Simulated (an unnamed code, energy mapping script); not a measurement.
# Spin model of TiClO from collinear orders, part 2 of 2

Aim: the exchange couplings of TiClO from the energies of a few collinear orders, and the ordering temperature that they give.

PBE with U = 3 eV on Ti d, ortho-atomic projectors; plane waves, U on orthogonalised atomic orbitals unless named otherwise, collinear spin, no spin–orbit coupling.

So far. Step 7 (Run 4 (compensated +−+−; cell B, 12 atoms)): The run ends antiferromagnetic, 22.91 meV a magnetic atom below the parallel order of its cell. Step 8 (Uncompensated +++− start in cell B (12 atoms)): The run ends ferrimagnetic, 11.60 meV a magnetic atom below the parallel order of its cell.

The database entry behind the starting cell differs from later determinations by our own check (old inner coordinates), so it need not match the best structure at ambient conditions.

## 9. Parallel start in cell C (12 atoms)

This run holds the same structure in another cell (a 3.790 → 3.380 Å, b 6.760 → 7.580 Å, c 8.712 → 8.879 Å, α 112.8 → 115.3°).

Input file input.yaml:

```yaml
crystal:
  lattice:
    - [-3.38, 0.0, 0.0]
    - [0.0, -7.58, 0.0]
    - [0.0, 3.79, 8.03]
  atoms:
    - { symbol: Ti, position: [0.0, 0.311, 0.122], spin: 1.0 }
    - { symbol: Ti, position: [0.0, 0.811, 0.122], spin: 1.0 }
    - { symbol: Ti, position: [0.5, 0.939, 0.878], spin: 1.0 }
    - { symbol: Ti, position: [0.5, 0.439, 0.878], spin: 1.0 }
    - { symbol: Cl, position: [0.5, 0.41, 0.32] }
    - { symbol: Cl, position: [0.5, 0.91, 0.32] }
    - { symbol: Cl, position: [0.0, 0.84, 0.68] }
    - { symbol: Cl, position: [0.0, 0.34, 0.68] }
    - { symbol: O, position: [0.5, 0.7175, 0.935] }
    - { symbol: O, position: [0.5, 0.2175, 0.935] }
    - { symbol: O, position: [0.0, 0.5325, 0.065] }
    - { symbol: O, position: [0.0, 0.0325, 0.065] }
magnetization:
  spin_polarized: true
kpoints:
  mp_grid: { grid: [8, 4, 4] }
hamiltonian:
  xc: pbe
  hubbard:
    sites:
      - { species: Ti, l: d, u_eff: 3.0 }
      - { site: 0, l: d, u_eff: 3.0, starting_ns: [{ spin: up, occupation_matrix: ti1_major }, { spin: down, occupation_matrix: ti1_minor }] }
      - { site: 1, l: d, u_eff: 3.0, starting_ns: [{ spin: up, occupation_matrix: ti1_major }, { spin: down, occupation_matrix: ti1_minor }] }
      - { site: 2, l: d, u_eff: 3.0, starting_ns: [{ spin: up, occupation_matrix: ti2_major }, { spin: down, occupation_matrix: ti2_minor }] }
      - { site: 3, l: d, u_eff: 3.0, starting_ns: [{ spin: up, occupation_matrix: ti2_major }, { spin: down, occupation_matrix: ti2_minor }] }
    projectors: ortho-atomic
    occupation_matrices:
      ti1_major:
        matrix:
          - [0.83, 0.0, 0.0, -0.299, 0.0]
          - [0.0, 0.206, 0.0, 0.0, 0.0]
          - [0.0, 0.0, 0.13, 0.0, 0.0]
          - [-0.299, 0.0, 0.0, 0.416, 0.0]
          - [0.0, 0.0, 0.0, 0.0, 0.117]
      ti1_minor:
        matrix:
          - [0.093, 0.0, 0.0, 0.067, 0.0]
          - [0.0, 0.192, 0.0, 0.0, 0.0]
          - [0.0, 0.0, 0.114, 0.0, 0.0]
          - [0.067, 0.0, 0.0, 0.196, 0.0]
          - [0.0, 0.0, 0.0, 0.0, 0.105]
      ti2_major:
        matrix:
          - [0.83, 0.0, 0.0, -0.299, 0.0]
          - [0.0, 0.206, 0.0, 0.0, 0.0]
          - [0.0, 0.0, 0.13, 0.0, 0.0]
          - [-0.299, 0.0, 0.0, 0.416, 0.0]
          - [0.0, 0.0, 0.0, 0.0, 0.117]
      ti2_minor:
        matrix:
          - [0.093, 0.0, 0.0, 0.067, 0.0]
          - [0.0, 0.192, 0.0, 0.0, 0.0]
          - [0.0, 0.0, 0.114, 0.0, 0.0]
          - [0.067, 0.0, 0.0, 0.196, 0.0]
          - [0.0, 0.0, 0.0, 0.0, 0.105]
scf:
  occupations: { method: fermi_dirac, width: 0.05 }
output:
  eigenvalues: true
```

The run is started by

```console
$ dft run input.yaml --threads 4 --pin off --max-ram 14336MiB --backend cpu --events-out ev --progress --plain --runs-dir out
```

The job ended after 20 s (4 threads of Arm Neoverse V2, shared host; peak memory 1.2 GiB; 77 s of CPU time).

The run ends ferromagnetic. For each magnetic atom its energy differs from the parallel run of the first cell by 0.00 meV, an error that one common reference would have brought in.

## 10. Run 7 (compensated +−+−; cell C, 12 atoms)

This order reverses 2 of the 4 neighbours at 3.21 Å, 0 of the 2 neighbours at 3.38 Å and 2 of the 2 neighbours at 3.79 Å, counted for an average magnetic atom.

Edit input.yaml of step 9 so:

```diff
@@ -7,5 +7,5 @@
     - { symbol: Ti, position: [0.0, 0.311, 0.122], spin: 1.0 }
-    - { symbol: Ti, position: [0.0, 0.811, 0.122], spin: 1.0 }
+    - { symbol: Ti, position: [0.0, 0.811, 0.122], spin: -1.0 }
     - { symbol: Ti, position: [0.5, 0.939, 0.878], spin: 1.0 }
-    - { symbol: Ti, position: [0.5, 0.439, 0.878], spin: 1.0 }
+    - { symbol: Ti, position: [0.5, 0.439, 0.878], spin: -1.0 }
     - { symbol: Cl, position: [0.5, 0.41, 0.32] }
@@ -28,5 +28,5 @@
       - { site: 0, l: d, u_eff: 3.0, starting_ns: [{ spin: up, occupation_matrix: ti1_major }, { spin: down, occupation_matrix: ti1_minor }] }
-      - { site: 1, l: d, u_eff: 3.0, starting_ns: [{ spin: up, occupation_matrix: ti1_major }, { spin: down, occupation_matrix: ti1_minor }] }
+      - { site: 1, l: d, u_eff: 3.0, starting_ns: [{ spin: up, occupation_matrix: ti1_minor }, { spin: down, occupation_matrix: ti1_major }] }
       - { site: 2, l: d, u_eff: 3.0, starting_ns: [{ spin: up, occupation_matrix: ti2_major }, { spin: down, occupation_matrix: ti2_minor }] }
-      - { site: 3, l: d, u_eff: 3.0, starting_ns: [{ spin: up, occupation_matrix: ti2_major }, { spin: down, occupation_matrix: ti2_minor }] }
+      - { site: 3, l: d, u_eff: 3.0, starting_ns: [{ spin: up, occupation_matrix: ti2_minor }, { spin: down, occupation_matrix: ti2_major }] }
     projectors: ortho-atomic
```

Wall time 17 s (4 threads); peak memory 1.4 GiB; 67 s of CPU time.

The run ends antiferromagnetic, 0.09 meV a magnetic atom above the parallel order of its cell.

## 11. Uncompensated +++− start in cell C (12 atoms)

This order reverses 2 of the 4 neighbours at 3.21 Å, 0 of the 2 neighbours at 3.38 Å and 1 of the 2 neighbours at 3.79 Å, counted for an average magnetic atom.

Edit input.yaml of step 10 so:

```diff
@@ -7,3 +7,3 @@
     - { symbol: Ti, position: [0.0, 0.311, 0.122], spin: 1.0 }
-    - { symbol: Ti, position: [0.0, 0.811, 0.122], spin: -1.0 }
+    - { symbol: Ti, position: [0.0, 0.811, 0.122], spin: 1.0 }
     - { symbol: Ti, position: [0.5, 0.939, 0.878], spin: 1.0 }
@@ -28,3 +28,3 @@
       - { site: 0, l: d, u_eff: 3.0, starting_ns: [{ spin: up, occupation_matrix: ti1_major }, { spin: down, occupation_matrix: ti1_minor }] }
-      - { site: 1, l: d, u_eff: 3.0, starting_ns: [{ spin: up, occupation_matrix: ti1_minor }, { spin: down, occupation_matrix: ti1_major }] }
+      - { site: 1, l: d, u_eff: 3.0, starting_ns: [{ spin: up, occupation_matrix: ti1_major }, { spin: down, occupation_matrix: ti1_minor }] }
       - { site: 2, l: d, u_eff: 3.0, starting_ns: [{ spin: up, occupation_matrix: ti2_major }, { spin: down, occupation_matrix: ti2_minor }] }
```

Elapsed: 32 s, on 4 threads; peak memory 1.1 GiB; 2.1 min of CPU time.

The run ends ferrimagnetic, 0.08 meV a magnetic atom below the parallel order of its cell.

## 12. From energies to couplings

Each energy difference is a sum of couplings weighted by the pairs that the order reverses. A few near shells are fitted to the differences by least squares. Energies are those extrapolated to zero occupation width, not the free energies F.

The orders that converged (zero: parallel moments in the same cell):

| order | atoms | energy (meV a magnetic atom) | moments (μB) | moments kept as typed | opposed neighbours at 3.21, 3.38, 3.79 Å |
| --- | --- | --- | --- | --- | --- |
| parallel in cell A | 6 | 0.00 | 0.68 | yes | 0, 0, 0 |
| compensated +− in cell A | 6 | -0.48 | 0.68 | yes | 4, 0, 0 |
| parallel in cell B | 12 | 0.00 | 0.68 | yes | 0, 0, 0 |
| compensated +−+− in cell B | 12 | -22.91 | 0.66 | yes | 2, 2, 0 |
| uncompensated +++− in cell B | 12 | -11.60 | 0.65 to 0.68 | yes | 2, 1, 0 |
| parallel in cell C | 12 | 0.00 | 0.68 | yes | 0, 0, 0 |
| compensated +−+− in cell C | 12 | 0.09 | 0.68 | yes | 2, 0, 2 |
| uncompensated +++− in cell C | 12 | -0.08 | 0.68 | yes | 2, 0, 1 |

The Heisenberg fit (each pair counts twice, positive J is ferromagnetic):

| pair | distance (Å) | neighbours | J (meV) |
| --- | --- | --- | --- |
| Ti–Ti | 3.21 | 4 | -0.0606 |
| Ti–Ti | 3.38 | 2 | -5.67 |
| Ti–Ti | 3.79 | 2 | 0.0835 |

These orders cannot tell some unfitted shells from fitted ones: the value at 3.21 Å holds J(3.21) + J(5.76) + J(6.25), the value at 3.38 Å holds J(3.38) + 2 J(5.08) and the value at 3.79 Å holds J(3.79) + 2 J(5.08); other unfitted shells add to the values wholly or in part. No temperature is drawn.

## 13. Results

| Property | Result |
| --- | --- |
| lowest order tried | compensated +−+− in cell B |
| largest fitted value (a combination of shells), Ti–Ti at 3.38 Å | -5.67 meV |

**Reading.** Of the orders tried, TiClO prefers the order “compensated +−+− in cell B” under PBE+U (3 eV), with 2 of 4 neighbours at 3.21 Å, 2 of 2 neighbours at 3.38 Å and 0 of 2 neighbours at 3.79 Å opposed. The largest fitted value is -5.7 meV, at 3.38 Å. It is a combination of shells that these orders cannot split, so neither its size nor its sign can be laid on that pair alone. The orders also reverse pairs at 5.08, 5.76 and 6.25 Å, which are not fitted, so the fitted values hold their part too. The 5 differences hold only 3 independent equations for a pair model, so the fit of 3 couplings has none to spare and its small miss tests the pair form alone. In the fitted orders moments change by up to 4.0 % against the parallel run of the same cell, so their size stays put. With a near shell that the orders cannot separate, no temperature is given.

[Logs and program files are shortened in this print: banners, set-up blocks, solver, clock and traceback lines can be left out without a mark of their own.]

[Logs are printed without paths, hosts, clocks, repeated set-up lines and the standing remarks that a program may print on its own settings, such as how far it seeks lower states.]

[Hosts, paths, dates, database ids (printed as entryN), source tags and the programs' standing remarks are cut or masked in the printed files.]

[Where a cell is said to come from a database of computed structures, the database is the Materials Project.]
